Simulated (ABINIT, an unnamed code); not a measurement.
# A GW chain in ABINIT: Sr2GaSbO6 (Fm-3m), part 2 of 2

Wanted: ground state, empty states, screening and self-energy for Sr2GaSbO6 (Fm-3m).

ABINIT 10.8.3; LDA and many-body steps on it, plane waves. Known limits of the many-body steps: not at the basis limit; exchange with frozen shells missing; no spin-orbit coupling; coarse k mesh.

So far. Step 2 (Ground state): The gap is direct, at Γ. Step 3 (Empty states on the mesh, 2×2×2 mesh, 114 bands): On this mesh the gap is 0.555 eV.

## Step 4: Screening, 2×2×2 mesh, 104 bands, screening to 98 eV

The RPA dielectric matrix is built and inverted for each q.

This step: RPA screening on LDA, plane waves, norm-conserving pseudopotentials.

File run.abi:

```
acell 3*1.0 Angstrom
rprim 
  -0.000000000000 3.988719000000 3.988719000000
  3.988719000000 0.000000000000 3.988719000000
  3.988719000000 3.988719000000 0.000000000000
ntypat 4
znucl 38 31 51 8
natom 10
typat 1 1 2 3 4 4 4 4 4 4
xred 
  0.250000000000 0.250000000000 0.250000000000
  0.750000000000 0.750000000000 0.750000000000
  0.000000000000 0.000000000000 0.000000000000
  0.500000000000 0.500000000000 0.500000000000
  0.749888000000 0.250112000000 0.749888000000
  0.250112000000 0.250112000000 0.749888000000
  0.749888000000 0.749888000000 0.250112000000
  0.749888000000 0.250112000000 0.250112000000
  0.250112000000 0.749888000000 0.250112000000
  0.250112000000 0.749888000000 0.749888000000
pp_dirpath "pseudos"
pseudos "Sr.upf, Ga.upf, Sb.upf, O.upf"
ecut 36
ngkpt 2 2 2
nshiftk 1
shiftk 0 0 0
kptopt 1
chksymbreak 0
istwfk *1
occopt 1
irdwfk 1
optdriver 3
nband 104
ecuteps 3.6
inclvkb 2
awtr 1
symchi 1
indata_prefix "in"
outdata_prefix "out"
tmpdata_prefix "tmp"
```

Started as:

```
> OMP_NUM_THREADS=1 mpirun -n 4 abinit run.abi > log
```

Numbers of over 12 decimals in the logs are rounded to 6 here.

The log of the run:

```text
.Version 10.8.3 of ABINIT. v10.8.2 released Aug 2026.

 Symmetries : space group Fm -3 m (#225); Bravais cF (face-center cubic)
[... echo of the input left out ...]
== DATASET  1 ==================================================================
-   mpi_nproc: 4, omp_nthreads: 1 (-1 if OMP is not activated)

--- !DatasetInfo
iteration_state: {dtset: 1, }
dimensions: {natom: 10, nkpt: 3, mband: 104, nsppol: 1, nspinor: 1, nspden: 1, mpw: 8904, }
cutoff_energies: {ecut:  36.0, pawecutdg:  -1.0, }
electrons: {nelect:   8.40000000E+01, charge:   0.00000000E+00, occopt:   1.00000000E+00, tsmear:   1.00000000E-02, }

 SCREENING: Calculation of the susceptibility and dielectric matrices

 Based on a program developped by R.W. Godby, V. Olevano, G. Onida, and L. Reining.
 Incorporated in ABINIT by V. Olevano, G.-M. Rignanese, and M. Torrent.
.Using double precision arithmetic ; gwpc =  8

[... cell and pseudopotentials left out ...]
--------------------------------------------------------------------------------

 ==== K-mesh for the wavefunctions ====
 Number of points in the irreducible wedge :     3
[... list of points left out ...]
 Together with 48 symmetry operations and time-reversal symmetry
 yields     8 points in the full Brillouin Zone.

 ==== Q-mesh for the screening function ====
 Number of points in the irreducible wedge :     3
[... list of points left out ...]
 Together with 48 symmetry operations and time-reversal symmetry
 yields     8 points in the full Brillouin Zone.

 setmesh: FFT mesh size selected  =    40x   40x   40
          total number of points  =        64000

 vcoul_init : cutoff-mode = AUXILIARY_FUNCTION
 q-points for optical limit:   1
     1)      0.000010    0.000020    0.000030

- screening: taking advantage of time-reversal symmetry
- Maximum band index for partially occupied states nbvw = 42
- Remaining bands to be divided among processors   nbcw = 62
- Number of bands treated by each node ~15

 Number of electrons calculated from density =   84.0000; Expected =   84.0000
 average of density, n =  0.098074
 r_s =    1.3452
 omega_plasma =   30.2087 [eV]

 calculating chi0 at frequencies [eV] :
  1    0.000000E+00    0.000000E+00
  2    0.000000E+00    3.020868E+01

--------------------------------------------------------------------------------
  q-point number  1        q = ( 0.000000, 0.000000, 0.000000) [r.l.u.]
--------------------------------------------------------------------------------
[... chi0 elements left out ...]
 For q-point:  0.000010 0.000020 0.000030
  dielectric constant =   9.5428
  dielectric constant without local fields =   9.9966

  Average fulfillment of the sum rule on Im[epsilon] for q-point    1 :     34.22  [%]
[... wings left out ...]
  q-point number  2        q = ( 0.500000, 0.000000, 0.000000) [r.l.u.]
--------------------------------------------------------------------------------
[... chi0 elements left out ...]
  Average fulfillment of the sum rule on Im[epsilon] for q-point    2 :     41.65  [%]

 [... 1 further q-points ...]
```

Numbers from this step:

```yaml
eps_infinity_with_local_fields_on_this_mesh_along_the_program_s_q_direction: 9.543
the_same_without_local_fields: 9.997
plasma_frequency: 30.21 eV
plane_waves_in_the_screening_matrix: 283
```

Local fields lower ε∞ by 5 %. On a Γ-centred mesh this coarse the value itself is usually too large, while a short band sum pulls it down.

## Step 5: Self-energy, 2×2×2 mesh, 104 bands, screening to 98 eV

The self-energy is evaluated for the states that the input lists, and the levels follow from it, in one-shot runs by the linearised quasiparticle equation.

This step: G0W0 on LDA, plane waves, norm-conserving pseudopotentials.

Edit run.abi of step 4 so:

```diff
@@ -31,8 +31,15 @@
 irdwfk 1
-optdriver 3
+optdriver 4
 nband 104
+gwcalctyp 0
+ecutsigx 36
+symsigma 1
+nkptgw 1
+kptgw 
+  0.0000000000 0.0000000000 0.0000000000
+bdgw 
+  40 45
 ecuteps 3.6
-inclvkb 2
-awtr 1
-symchi 1
+irdscr 1
+ppmodel 1
 indata_prefix "in"
```

The log of the run:

```text
.Version 10.8.3 of ABINIT. v10.8.2 released Aug 2026.

 Symmetries : space group Fm -3 m (#225); Bravais cF (face-center cubic)
[... echo of the input left out ...]
== DATASET  1 ==================================================================
-   mpi_nproc: 4, omp_nthreads: 1 (-1 if OMP is not activated)

--- !DatasetInfo
iteration_state: {dtset: 1, }
dimensions: {natom: 10, nkpt: 3, mband: 104, nsppol: 1, nspinor: 1, nspden: 1, mpw: 8904, }
cutoff_energies: {ecut:  36.0, pawecutdg:  -1.0, }
electrons: {nelect:   8.40000000E+01, charge:   0.00000000E+00, occopt:   1.00000000E+00, tsmear:   1.00000000E-02, }

 SIGMA: Calculation of the GW corrections

 Based on a program developped by R.W. Godby, V. Olevano, G. Onida, and L. Reining.
 Incorporated in ABINIT by V. Olevano, G.-M. Rignanese, and M. Torrent.
.Using double precision arithmetic ; gwpc =  8

[... cell and pseudopotentials left out ...]
--------------------------------------------------------------------------------

 ==== K-mesh for the wavefunctions ====
 Number of points in the irreducible wedge :     3
[... list of points left out ...]
 Together with 48 symmetry operations and time-reversal symmetry
 yields     8 points in the full Brillouin Zone.

 ==== Q-mesh for screening function ====
 Number of points in the irreducible wedge :     3
[... list of points left out ...]
 Together with 48 symmetry operations and time-reversal symmetry
 yields     8 points in the full Brillouin Zone.

 vcoul_init : cutoff-mode = AUXILIARY_FUNCTION
 q-points for optical limit:   1
     1)      0.000010    0.000020    0.000030
 setmesh: FFT mesh size selected  =    60x   60x   60
          total number of points  =       216000

 Number of electrons calculated from density =   84.0000; Expected =   84.0000
 average of density, n =  0.098074
 r_s =    1.3452
 omega_plasma =   30.2087 [eV]

 === KS Band Gaps ===
  >>>> For spin  1
   Minimum direct gap =   0.5546 [eV], located at k-point      :   0.0000  0.0000  0.0000
   Fundamental gap    =   0.5546 [eV], Top of valence bands at :   0.0000  0.0000  0.0000
                                       Bottom of conduction at :   0.0000  0.0000  0.0000
 SIGMA fundamental parameters:
 PLASMON POLE MODEL  1
 number of plane-waves for SigmaX                 8801
 number of plane-waves for SigmaC and W            283
 number of plane-waves for wavefunctions          8801
 number of bands                                   104
 number of independent spin polarizations            1
 number of spinorial components                      1
 number of k-points in IBZ                           3
 number of q-points in IBZ                           3
 number of symmetry operations                      48
 number of k-points in BZ                            8
 number of q-points in BZ                            8
 number of frequencies for dSigma/dE                 9
 frequency step for dSigma/dE [eV]                0.25
 number of omega for Sigma on real axis              0
 max omega for Sigma on real axis  [eV]           0.00
 zcut for avoiding poles [eV]                     0.10

 EPSILON^-1 parameters (SCR file):
 dimension of the eps^-1 matrix on file            283
 dimension of the eps^-1 matrix used               283
 number of plane-waves for wavefunctions          8801
 number of bands                                   104
 number of q-points in IBZ                           3
 number of frequencies                               2
 number of real frequencies                          1
 number of imag frequencies                          1

 matrix elements of self-energy operator (all in [eV])

 Perturbative Calculation

--- !SelfEnergy_ee
iteration_state: {dtset: 1, }
kpoint     : [   0.000,    0.000,    0.000, ]
spin       : 1
KS_gap     :    0.555
QP_gap     :    1.921
Delta_QP_KS:    1.366
data: !SigmaeeData |
     Band     E0 <VxcDFT>   SigX SigC(E0)      Z dSigC/dE  Sig(E)    E-E0       E
       40   5.856 -19.904 -25.118   5.440   0.781  -0.281 -19.727   0.177   6.032
       41   5.856 -19.904 -25.118   5.440   0.781  -0.281 -19.727   0.177   6.032
       42   5.856 -19.904 -25.118   5.440   0.781  -0.281 -19.727   0.177   6.032
       43   6.410 -16.760 -12.416  -2.485   0.830  -0.205 -15.217   1.543   7.953
       44  11.121 -10.799  -5.229  -3.391   0.858  -0.165  -8.929   1.871  12.991
       45  11.121 -10.799  -5.229  -3.391   0.858  -0.165  -8.929   1.871  12.991

== END DATASET(S) ==============================================================
================================================================================

 -outvars: echo values of variables after computation  --------
           etotal      0.0000000000E+00
            nband         104
             nkpt           3
          spgroup         225
 [... the other variables as echoed above ...]

 Calculation completed.
```

This step gave:

* G0W0 gap on the points computed: 1.921 eV
* starting gap on the mesh: 0.5546 eV
* k of the valence top: 0, 0, 0
* k of the conduction bottom: 0, 0, 0
* Z at the valence top: 0.781
* Z at the conduction bottom: 0.83
* least direct G0W0 gap on the computed points: 1.921 eV

The gap on the mesh goes from 0.55 eV to 1.92 eV, a correction of +1.37 eV.

Limits: finite bands, cutoff and mesh; exchange with frozen shells missing; no spin-orbit coupling; coarse k mesh. v1 is the top filled band, c1 the lowest empty one. Levels before and after the correction, in eV, zero at the valence-band top of each column:

```
           conduction bottom  valence top
Kohn-Sham               0.55         0.00
     G0W0               1.92         0.00
```

```csv
,level,energy (eV)
Kohn-Sham,Γ v3-v1,0.000
Kohn-Sham,Γ c1,0.555
Kohn-Sham,Γ c2-c3,5.265
G0W0,Γ v3-v1,0.000
G0W0,Γ c1,1.921
G0W0,Γ c2-c3,6.959
```

## Step 7: Summary of results

```json
{"LDA gap": "0.55 eV, direct", "G0W0 gap on the mesh": "1.92 eV", "GW settings": "2×2×2 mesh, 104 bands, screening to 98 eV, Godby-Needs plasmon pole", "known limits": "not at the basis limit; exchange with frozen shells missing; no spin-orbit coupling; coarse k mesh"}
```

In words: G0W0 moves the gap on the mesh from 0.55 eV to 1.92 eV (+1.37 eV), with Z of 0.78 and 0.83 at the edges. Local fields lower the RPA ε∞ on this mesh from 10.00 to 9.54; a Γ-centred mesh this coarse tends to raise both, most where the direct gap is narrow, while a short band sum lowers them. Only 1 of the mesh's irreducible points was corrected, so a valley elsewhere could overtake. The dearest step here is «ground state». Bands and cutoff are finite, so the gap is not at the basis limit. The miss can reach some tenths of an eV and take either sign; the mesh is an error of its own. In the G0W0 run levels were corrected at 1 k point alone, so a gap called «on the mesh» is the least over those, and an edge elsewhere would be missed. The 2×2×2 mesh is coarse for this cell, which bears on the long-range parts of exchange and screening. The norm-conserving file of at least one element keeps a d shell over frozen s and p shells of the same row. Exchange with those shells is missing from the self-energy, an error of 0.3 to 0.9 eV in cases checked, whose sign depends on which edge lies on those atoms. The many-body steps are scalar-relativistic: spin-orbit coupling is not in them.

[Paths, hosts, dates, memory and timing lines, banners, echoed tables and standing remarks are left out of the program output.]

[Logs are printed without paths, hosts, clocks, repeated set-up lines and the standing remarks that a program may print on its own settings, such as how far it seeks lower states.]

[Runs of the session that timed out or met a known fault of the program may be left out.]

[Hosts, paths, dates, database ids (printed as entryN), source tags and the programs' standing remarks are cut or masked in the printed files.]

[G0W0 gaps are taken among the corrected bands and points alone; a level outside them can change the order at an edge.]

[Where the unnamed code stands beside ABINIT at settings called matched, ABINIT's density can come from a denser mesh and the files from another edition; pairs whose starting gaps differed by over 0.03 eV were left out, so agreement reads better than it is.]
